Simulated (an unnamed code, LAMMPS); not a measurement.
**47In2O3-53ZnO (mol %) with crystalline order left by the classical run (65 atoms): from LDA to hybrid functionals**

Aim: see how levels and forces of 47In2O3-53ZnO (mol %) with crystalline order left by the classical run (65 atoms) change from semilocal to hybrid functionals, and at what cost.

Main program and level: unnamed code; Kohn-Sham DFT, PBE, PAW (set soft_2), plane waves.

This is a report of a sequence of runs, with most program output left out.

### 1. Set-up

The cell holds 65 atoms: 18 In, 10 Zn and 37 O. Its edges and angles: a = 9.530 Å, b = 9.530 Å, c = 9.530 Å, α = 90.0°, β = 90.0°, γ = 90.0°. 65 atoms (18 Sc, 10 Zn, 37 O) placed at random at 4.13 g/cm³, melted at 5000 K for 10 ps at fixed volume with the Morse and Coulomb pair potential with partial charges (Pedone, Malavasi, Menziani, Cormack and Segre, J. Phys. Chem. B 110, 11780 (2006)). Quenched from 5000 K to 300 K at 30 K/ps and fixed volume, held 10 ps at zero pressure, then minimised at fixed cell. Then Sc was replaced by In and the cell scaled by 1.027 (the potential has no terms for the new elements, so the cell is a start for a DFT relaxation).

What the set-up can't give: The quench rate of 30 K/ps far exceeds what a furnace or splat quench reaches, so expect more defects and frozen-in strain than in a real sample. The network of bonds at the start is that of the classical potential that made the cell, and needn't be the one that DFT or experiment would give. The Brillouin zone is sampled at Γ only, in a cell whose shortest periodic width is 10 Å.

### 2. How the cell was made

A classical potential makes the cell, at a small fraction of what the same run would cost in DFT.

This step: classical MD, Morse and Coulomb pair potential with partial charges (Pedone, Malavasi, Menziani, Cormack and Segre, J. Phys. Chem. B 110, 11780 (2006)) (LAMMPS 22 Jul 2025 - Update 4).

in.lmp

```
# melt-quench of Sc18Zn10O37
units metal
atom_style charge
boundary p p p
region box block 0 9.3798 0 9.3798 0 9.3798
create_box 3 box
mass 1 44.9559   # Sc
mass 2 65.3800   # Zn
mass 3 15.9990   # O
create_atoms 1 random 18 57950 NULL overlap 1.5 maxtry 2000
create_atoms 2 random 10 57957 NULL overlap 1.5 maxtry 2000
create_atoms 3 random 37 57964 NULL overlap 1.5 maxtry 2000
pair_style hybrid/overlay pedone 5.5 coul/long 8.0
pair_coeff * * coul/long
pair_coeff 1 3 pedone 0.000333 3.144445 3.200000 2.6   # Sc-O
pair_coeff 2 3 pedone 0.001221 3.150679 2.851850 1   # Zn-O
pair_coeff 3 3 pedone 0.042395 1.379316 3.618701 22   # O-O
set type 1 charge 1.8
set type 2 charge 1.2
set type 3 charge -1.2
kspace_style pppm 1.0e-4
neigh_modify delay 0 every 1 check yes
thermo_style custom step time temp pe press density
thermo_modify norm yes
timestep 0.002
thermo 100
min_style cg
minimize 1e-4 1e-4 200 2000
reset_timestep 0
velocity all create 5000 57951 mom yes dist gaussian
fix lim all nve/limit 0.05
fix lan all langevin 5000 5000 0.2 57952 zero yes
thermo 500
run 1000 post no
# [... 10 lines left out ...]
thermo 1666
fix md all npt temp 300 300 0.2 iso 0 0 2
run 5000 post no
unfix md
thermo 100
min_style cg
minimize 0 1e-3 2000 20000
write_dump all custom glass.dump id type xs ys zs modify sort id
```

Run with:

```
lmp -in in.lmp -log none -nocite
```

### 3. Plane-wave single point

The first run fixes the reference, at a cutoff of 420 eV.

input.yaml

```yaml
crystal:
  lattice:
    - [9.52987, 0.0, 0.0]
    - [0.0, 9.52987, 0.0]
    - [0.0, 0.0, 9.52987]
  atoms:
    - { symbol: In, position: [0.25902, 0.79016, 0.70138] }
    - { symbol: In, position: [0.43525, 0.07116, 0.73984] }
    - { symbol: In, position: [0.02071, 0.88105, 0.41647] }
    - { symbol: In, position: [0.69807, 0.90584, 0.59994] }
    - { symbol: In, position: [0.89906, 0.76146, 0.06967] }
    - { symbol: In, position: [0.46603, 0.44331, 0.29485] }
    - { symbol: In, position: [0.73354, 0.09162, 0.89858] }
    - { symbol: In, position: [0.55911, 0.02964, 0.17171] }
[... 53 atom lines left out ...]
    - { symbol: O, position: [0.11044, 0.26692, 0.59087] }
    - { symbol: O, position: [0.57662, 0.40945, 0.53471] }
    - { symbol: O, position: [0.93934, 0.16166, 0.83247] }
    - { symbol: O, position: [0.32984, 0.73575, 0.90901] }
kpoints:
  mp_grid: { grid: [1, 1, 1] }
hamiltonian:
  xc: pbe
scf:
  occupations: { method: fermi_dirac, width: 0.025 }
output:
  forces: true
  stress: true
  populations: true
  dos:
    method: { smearing: { sigma: 0.08 } }
    de: 0.1
    projected: { site_lists: { In: [In], O: [O], Zn: [Zn] } }
  eigenvalues: true
  write_density: true
  write_potential: true
  volumetric_format: npy
```

Run with:

```
dft run input.yaml --threads 4 --pin off --max-ram 8192MiB --backend cpu --events-out ev --progress --plain --runs-dir out
```

It took 16 s on 4 threads of Arm Neoverse V2, shared host; peak memory 1.2 GiB.

The run gave:

```
free energy                                      : -154942.1021 eV
free energy per atom                             : -2383.7246 eV/atom
SCF cycles                                       : 10
pressure                                         : 1.801 GPa
r.m.s. force component                           : 0.2962 eV/Å
longest force                                    : 1.026 eV/Å
Fermi energy                                     : 7.972 eV
gap (highest filled to lowest empty level) : 0.6564 eV
spilling of the projection                       : 0.004887
```

The r.m.s. force component of 0.30 eV/Å and the pressure of 1.8 GPa set the scale for the differences below.

### 4. Functional HSE06

HSE06 mixes in a quarter of exact exchange at short range, which counters self-interaction, at a higher cost.

This step: Kohn-Sham DFT, HSE06, PAW (set soft_2), plane waves (unnamed code).

Edit input.yaml of step 3 so:

```diff
@@ -10,3 +10,3 @@
 hamiltonian:
-  xc: pbe
+  xc: hse06
 scf:
@@ -22,4 +22 @@
   eigenvalues: true
-  write_density: true
-  write_potential: true
-  volumetric_format: npy
```

The job ended after 3.8 min (4 threads; peak memory 2.6 GiB).

The program notes that the exchange threshold is loose for the stress and the SCF threshold is loose for the stress.

Forces differ from the reference by 103 meV/Å r.m.s., 35 % of their size; the pressure by -6.1 GPa and the gap by +1.6 eV. It took 3.8 min and 23 cycles; the reference's time can't be set against it, since the two runs asked for unlike analyses.

The run gave:

| Property | Result |
| --- | --- |
| free energy | -155005.7574 eV |
| free energy per atom | -2384.7040 eV/atom |
| SCF cycles | 23 |
| pressure | -4.297 GPa |
| r.m.s. force component | 0.2636 eV/Å |
| longest force | 0.8558 eV/Å |
| Fermi energy | 7.559 eV |
| gap (highest filled to lowest empty level) | 2.212 eV |
| spilling of the projection | 0.005128 |

Length of the force by element and coordination:

```csv
element,coordination,atoms,mean length of the force (eV/Å),spread,least,most
In,all,18,0.403,0.156,0.167,0.703
In,4,4,0.488,0.149,0.309,0.703
In,5,2,0.479,0.0093,0.469,0.488
In,6,12,0.363,0.156,0.167,0.581
O,all,37,0.443,0.184,0.0554,0.856
O,3,9,0.307,0.217,0.0554,0.683
O,4,19,0.491,0.156,0.206,0.856
O,5,8,0.485,0.133,0.264,0.643
O,6,1,0.417,0,0.417,0.417
Zn,all,10,0.376,0.157,0.0559,0.646
Zn,4,2,0.618,0.0281,0.590,0.646
Zn,5,5,0.294,0.131,0.0559,0.441
Zn,6,3,0.352,0.0491,0.311,0.421
```

Löwdin charges by element and coordination (they lack the spilled electrons, 0.045 e an atom on average):

| element | coordination | atoms | mean charge (e) | spread | least | most |
| --- | --- | --- | --- | --- | --- | --- |
| In | all | 18 | 1.20 | 0.0541 | 1.12 | 1.31 |
| In | 4 | 4 | 1.28 | 0.0149 | 1.27 | 1.31 |
| In | 5 | 2 | 1.22 | 0.002 | 1.22 | 1.22 |
| In | 6 | 12 | 1.17 | 0.0363 | 1.12 | 1.24 |
| O | all | 37 | -0.920 | 0.0649 | -1.06 | -0.806 |
| O | 3 | 9 | -0.866 | 0.0553 | -0.940 | -0.806 |
| O | 4 | 19 | -0.932 | 0.0517 | -1.01 | -0.860 |
| O | 5 | 8 | -0.954 | 0.07 | -1.06 | -0.861 |
| O | 6 | 1 | -0.905 | 0 | -0.905 | -0.905 |
| Zn | all | 10 | 1.53 | 0.006 | 1.52 | 1.54 |
| Zn | 4 | 2 | 1.53 | 0.01 | 1.52 | 1.54 |
| Zn | 5 | 5 | 1.53 | 0.0045 | 1.53 | 1.54 |
| Zn | 6 | 3 | 1.54 | 0.0028 | 1.53 | 1.54 |

Density of states as counts of states in windows of 1 eV (from the Fermi level), total and the larger projections:

```csv
from (eV),to (eV),total,O p,Zn d,In d
-18,-16,0.0,0.0,0.0,0.0
-16,-15,17.6,0.5,0.0,17.0
-15,-14,144.2,2.3,0.1,138.7
-14,-13,18.2,0.3,0.1,15.2
-13,-8,0.0,0.0,0.0,0.0
-8,-7,62.3,8.6,50.4,0.2
-7,-6,48.4,7.8,37.0,0.2
-6,-5,33.8,20.0,5.4,0.4
-5,-4,30.0,21.2,1.9,0.4
-4,-3,36.5,29.9,1.3,0.4
-3,-2,54.9,48.8,1.5,0.8
-2,-1,55.8,51.4,1.8,0.8
-1,0,0.3,0.2,0.0,0.0
0,1,0.0,0.0,0.0,0.0
1,2,2.0,0.1,0.0,0.0
2,4,0.0,0.0,0.0,0.0
4,5,12.0,3.3,0.0,0.0
```

The curve was stored every 0.100 eV, coarse against its broadening of 0.08 eV, so these counts are rough.

Between -21 and -18 eV lie 74 more states.

The levels nearest the highest filled one (over half full), pooled over k-points and spins:

```
level less the highest filled one (eV)  occupation
                                -0.198           2
                                -0.182           2
                                -0.113           2
                               -0.0483           2
                                -0.024           2
                                     0           2
                                  2.21           0
                                  5.27           0
                                  5.36           0
                                  5.51           0
                                  5.68           0
                                  5.70           0
```

### 5. Functional r2SCAN (500 eV)

The meta-GGA r2SCAN uses the kinetic energy density as well as the density and its gradient. Besides, the cutoff goes from 420 to 500 eV.

This step: Kohn-Sham DFT, r2SCAN, PAW (set soft_2), plane waves (unnamed code).

Edit input.yaml of step 4 so:

```diff
@@ -10,3 +10,3 @@
 hamiltonian:
-  xc: hse06
+  xc: r2scan
 scf:
```

It took 34 s on 4 threads; peak memory 2.4 GiB.

Forces differ from the reference by 56 meV/Å r.m.s., 19 % of their size; the pressure by -5.8 GPa and the gap by +0.50 eV. It took 34 s and 11 cycles; the reference's time can't be set against it, since the two runs asked for unlike analyses.

### 6. Functional LDA

LDA has no gradient correction and tends to overbind.

This step: Kohn-Sham DFT, LDA, PAW (set soft_2), plane waves (unnamed code).

Edit input.yaml of step 5 so:

```diff
@@ -10,3 +10,3 @@
 hamiltonian:
-  xc: r2scan
+  xc: lda
 scf:
```

It took 13 s on 4 threads; peak memory 1.1 GiB.

Forces differ from the reference by 117 meV/Å r.m.s., 40 % of their size; the pressure by -10 GPa and the gap by -0.11 eV.

### 7. Functional PBE0

PBE0 mixes in a quarter of exact exchange at all ranges.

This step: Kohn-Sham DFT, PBE0, PAW (set soft_2), plane waves (unnamed code).

Edit input.yaml of step 6 so:

```diff
@@ -10,3 +10,3 @@
 hamiltonian:
-  xc: lda
+  xc: pbe0
 scf:
```

The job ended after 4.1 min (4 threads; peak memory 2.7 GiB).

Forces differ from the reference by 102 meV/Å r.m.s., 34 % of their size; the pressure by -6.2 GPa and the gap by +2.3 eV. It took 4.1 min and 23 cycles; the reference's time can't be set against it, since the two runs asked for unlike analyses.

### 8. Functional PBEsol

PBEsol restores the gradient expansion of exchange for slowly varying densities and usually gives shorter bonds in solids than PBE.

This step: Kohn-Sham DFT, PBEsol, PAW (set soft_2), plane waves (unnamed code).

Edit input.yaml of step 7 so:

```diff
@@ -10,3 +10,3 @@
 hamiltonian:
-  xc: pbe0
+  xc: pbesol
 scf:
```

The job ended after 13 s (4 threads; peak memory 1.2 GiB).

Forces differ from the reference by 58 meV/Å r.m.s., 19 % of their size; the pressure by -5.7 GPa and the gap by -0.081 eV.

### 9. Functional B3LYP

B3LYP mixes in a fifth of exact exchange at all ranges, with LYP correlation.

This step: Kohn-Sham DFT, B3LYP, PAW (set soft_2), plane waves (unnamed code).

Edit input.yaml of step 8 so:

```diff
@@ -10,3 +10,3 @@
 hamiltonian:
-  xc: pbesol
+  xc: b3lyp
 scf:
```

Wall time 3.2 min (4 threads); peak memory 2.7 GiB; 12 min of CPU time.

Forces differ from the reference by 67 meV/Å r.m.s., 23 % of their size; the pressure by -1.6 GPa and the gap by +1.9 eV. It took 3.2 min and 21 cycles; the reference's time can't be set against it, since the two runs asked for unlike analyses.

### 10. Cost against change

Each row is set against the plane-wave reference (Kohn-Sham DFT, PBE, PAW (set soft_2), plane waves; r.m.s. force component 0.296 eV/Å). Times are for 4 threads of Arm Neoverse V2, shared host. The reference's time includes grids, which some other runs skip.

```csv
run,"Δ force, r.m.s. (meV/Å)",share of r.m.s. force (%),Δ pressure (GPa),Δ gap (eV),cycles,time,host memory (GiB)
reference,-,-,-,-,10,16 s,1.2
functional HSE06,103,34.6,-6.10,1.56,23,3.8 min,2.6
functional r2SCAN (500 eV),56.0,18.9,-5.80,0.503,11,34 s,2.4
functional LDA,117,39.5,-10.5,-0.111,12,13 s,1.1
functional PBE0,102,34.5,-6.24,2.28,23,4.1 min,2.7
functional PBEsol,57.7,19.5,-5.67,-0.0808,11,13 s,1.2
functional B3LYP,67.2,22.7,-1.57,1.88,21,3.2 min,2.7
```

[end of part 1 of 2]

[Logs are printed without paths, hosts, clocks, repeated set-up lines and the standing remarks that a program may print on its own settings, such as how far it seeks lower states.]

[Hosts, paths, dates, database ids (printed as entryN), source tags and the programs' standing remarks are cut or masked in the printed files.]
